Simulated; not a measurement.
# GaP (F-43m) under uniaxial strain along [001], part 3 of 3

Aim: how do the optical modes of GaP (F-43m) shift and split under this strain?

DFT LDA, scalar-relativistic, plane waves, PAW; PAW set soft_1.

So far, gap on the k-mesh (eV): step 2 (bringing the structure to rest) 1.43; step 3 (tight relaxation) 1.39; step 5 (a member of the series: uniaxial strain of +4 % along [001]) 1.17; step 7 (relaxation of a member: uniaxial strain of -4 % along [001]) 0.846. Also mean high-frequency dielectric constant: step 4 (modes at rest) 10.6; step 6 (strain 4 %) 10.9.

## (8) Zone-centre modes of the member: uniaxial strain of -4 % along [001]

The zone-centre modes follow for uniaxial strain of -4 % along [001], with the response to a field.

Contents of input.yaml:

```yaml
crystal:
  lattice:
    - [0.0, 2.7314450367, 2.5878774641]
    - [2.7314450367, 0.0, 2.5878774641]
    - [2.7314450367, 2.7314450367, 0.0]
  atoms:
    - { symbol: P, position: [0.75, 0.75, 0.75] }
    - { symbol: Ga, position: [0.0, 0.0, 0.0] }
kpoints:
  mp_grid: { grid: [12, 12, 12] }
hamiltonian:
  xc: lda
  pseudopotentials: { kind: paw, paw: { folder: soft_1 }, xc_functional: pbe }
scf:
  occupations: { method: fixed }
output:
  eigenvalues: true
phonons:
  method: dfpt
  dielectric: true
  rigid_motions: translations
```

On the command line:

```sh
> dft run input.yaml --threads 4 --pin off --max-ram 10240MiB --backend cpu --events-out ev --progress --plain --runs-dir out
```

Numbers of over 12 decimals in the logs are rounded to 6 here.

The program printed:

```text
[...]
Crystal: 2 atoms, lattice volume = 38.615 Å³
Basis set: ecut = 420 eV, 757 PW (Γ), exchange–correlation on 54×54×54 points (8 copies of the dense FFT grid, shifted against one another)
Bands: 13, of which v1, the nominal top of the filled ones, is band 9 counted from 1 (8 counted from 0)
Symmetry: 8 space group operations
k-points: 868 of 1728 (irreducible under 1 space group operation, time reversal used)
[...]
optical modes at Γ + LO–TO along q̂ = [1.0000, 0.0000, 0.0000]:
      ω (cm⁻¹)  modes    IR ((D/Å)²/amu)
[...]
optical modes at Γ + LO–TO along q̂ = [0.0000, 1.0000, 0.0000]:
      ω (cm⁻¹)  modes    IR ((D/Å)²/amu)
[...]
371.30      1             4.7998
        402.95      1             4.7998
  optical modes at Γ + LO–TO along q̂ = [0.0000, 0.0000, 1.0000]:
      ω (cm⁻¹)  modes    IR ((D/Å)²/amu)
        371.30      2             9.5996
        394.29      1             3.7931
[key lines of the parts left out:]
SCF converged after 8 iterations
Free energy (F): -4433.753282 eV
Fermi energy:    7.627971 eV
```

It took 1.9 min on 4 threads of Arm Neoverse V1, shared host; peak memory 1.7 GiB.

This step gave:

```
sum-rule residual before enforcement                    : 7.74e-5 eV/Å²
miss of the charge sum rule                             : 1.50e-4 e
estimated error of the dielectric tensor                : 0.03111
estimated error of the Born charges                     : 0.01360 e
highest optical mode at the zone centre (no LO-TO term) : 371.3 cm⁻¹
lowest optical zone-centre mode                         : 367.5 cm⁻¹
mean high-frequency dielectric constant                 : 10.64
largest Born charge (third of the trace)                : -2.034 e
mean static dielectric constant                         : 12.44
top of the zone-centre spectrum with the field          : 402.9 cm⁻¹
```

Without the LO-TO term. Patterns of degenerate modes are one choice out of their space. Modes at Γ, with each element's share of the kinetic energy:

| mode | frequency (cm⁻¹) | symmetry | P % | Ga % |
| --- | --- | --- | --- | --- |
| 1 | 0.0 | acoustic | 31 | 69 |
| 2 | 0.0 | acoustic | 31 | 69 |
| 3 | 0.0 | acoustic | 31 | 69 |
| 4 | 367.5 | B2 | 69 | 31 |
| 5 | 371.3 | E | 69 | 31 |
| 6 | 371.3 | E | 69 | 31 |

Transverse modes. Infrared lines, with heights relative to the strongest:

| position (cm⁻¹) | label | relative intensity |
| --- | --- | --- |
| 368 | B2 | 40 |
| 371 | E | 100 |

Without the LO-TO term the lowest optical mode is real, 368 cm⁻¹, and the highest lies at 371.3 cm⁻¹.

The log warns of the k mesh: “the force constants stand on the 12×12×12 k-mesh, whose period is 12.98 times the interband length at k = (0.0000, 0.0000, 0.0000), direct gap 1.790 eV, under 14: take them and everything formed from them as unconverged”. So the frequencies of this run count as unconverged too.

## (9) The series together

The members are set side by side, also those not shown above.

Stress is positive in compression; energies are extrapolated to zero smearing, and E0 is that at rest; the axis is the direction of the strain; the edges not held and the atoms are relaxed in each cell. State of the crystal along the series:

| strain (%) | stress along the axis (GPa) | free strain along [100] (%) | free strain along [010] (%) | E - E0 (meV/atom) | gap on mesh (eV) | ε∞ along the axis | ε∞ across the axis, mean | ε0 along the axis | ε0 across the axis, mean | largest Born charge in size, a third of the trace (e) | top mode with the field, highest of q along x, y and z (cm⁻¹) |
| --- | --- | --- | --- | --- | --- | --- | --- | --- | --- | --- | --- |
| -4 | 3.812 | 1.326 | 1.326 | 9.74 | 0.8462 | 10.27 | 10.82 | 11.82 | 12.74 | 2.034 | 402.9 |
| -3 | 2.92 | 0.9783 | 0.9783 | 5.527 | 0.9809 | 10.34 | 10.75 | 11.96 | 12.65 | 2.035 | 401.3 |
| -2 | 1.986 | 0.6414 | 0.6414 | 2.478 | 1.116 | 10.43 | 10.7 | 12.11 | 12.57 | 2.037 | 399.5 |
| -1 | 1.013 | 0.3151 | 0.3151 | 0.6239 | 1.251 | 10.53 | 10.66 | 12.29 | 12.51 | 2.041 | 397.5 |
| 0 | 0.002337 | 0 | 0 | 0 | 1.387 | 10.64 | 10.64 | 12.48 | 12.48 | 2.047 | 395.3 |
| 1 | -1.041 | -0.304 | -0.304 | 0.6305 | 1.33 | 10.76 | 10.63 | 12.69 | 12.46 | 2.054 | 394.9 |
| 2 | -2.114 | -0.5973 | -0.5973 | 2.539 | 1.274 | 10.9 | 10.63 | 12.92 | 12.46 | 2.062 | 394.2 |
| 3 | -3.212 | -0.8796 | -0.8796 | 5.745 | 1.22 | 11.05 | 10.65 | 13.18 | 12.48 | 2.072 | 393.3 |
| 4 | -4.332 | -1.151 | -1.151 | 10.26 | 1.167 | 11.21 | 10.69 | 13.45 | 12.53 | 2.083 | 392.1 |

Without the LO-TO term; optical modes are counted from below at rest and tracked from member to member by their patterns, and modes that stay within 0.3 cm⁻¹ of each other stand once; labels, where given, are those at rest; the edges not held and the atoms are relaxed in each cell. Optical modes along the series:

| strain (%) | optical mode 1 T2, doublet (cm⁻¹) | optical mode 2 T2, singlet (cm⁻¹) |
| --- | --- | --- |
| -4 | 371.3 | 367.5 |
| -3 | 370 | 367.3 |
| -2 | 368.5 | 366.8 |
| -1 | 366.8 | 366 |
| 0 | 365 | 365 |
| 1 | 362.9 | 363.6 |
| 2 | 360.7 | 362 |
| 3 | 358.4 | 360.1 |
| 4 | 355.9 | 357.9 |

Value and slope at zero strain of a cubic (a lower polynomial where under five rows exist) through the rows within 2 % of rest. Slopes at rest:

| mode | frequency (cm⁻¹) | shift per percent of strain (cm⁻¹) | shift per GPa of compressive stress (cm⁻¹) |
| --- | --- | --- | --- |
| optical mode 1 T2, doublet | 365 | -1.95 | 1.9 |
| optical mode 2 T2, singlet | 365 | -1.2 | 1.17 |

## (10) What came out

```
members                                                          : 9
highest optical mode at the zone centre (no LO-TO term), at rest : 365.0 cm⁻¹
Young’s modulus along [001]                                      : 103 GPa
optical mode 1 T2, doublet, shift per percent                    : -1.95 cm⁻¹
optical mode 2 T2, singlet, shift per percent                    : -1.20 cm⁻¹
```

The stress changes by 1.03 GPa for each percent, a Young’s modulus of 103 GPa along [001]. For each percent the free edge responds with -0.31 %. The strain lowers the symmetry: the level at 365.0 cm⁻¹ splits, into 371.3 and 367.5 cm⁻¹ at -4 %. The fastest shift in the table of slopes is -1.9 cm⁻¹ for each percent (optical mode 1 T2, doublet), or 1.9 cm⁻¹ for each GPa of compressive stress. For small strain, the measured shift of a line that Raman or infrared light can see, divided by its slope, estimates the stress, if the state of stress is of this kind. For infrared-active modes these slopes hold for the transverse lines; longitudinal ones carry the field and shift otherwise. With the field response the log warns that the k mesh is coarse for the force constants too, so the frequencies are to be taken as unconverged. These are harmonic frequencies at zero temperature: anharmonic shifts, linewidths and thermal expansion are left out. The PAW files were made for PBE; the program adapts parts of them to the functional of the run, but their partial waves stay those of PBE, an approximation that was not tested in this session. Only the zone centre was solved, so an instability at another wavevector cannot show here.

[Logs are printed without paths, hosts, clocks, repeated set-up lines and the standing remarks that a program may print on its own settings, such as how far it seeks lower states.]

[Hosts, paths, dates, database ids (printed as entryN), source tags and the programs' standing remarks are cut or masked in the printed files.]
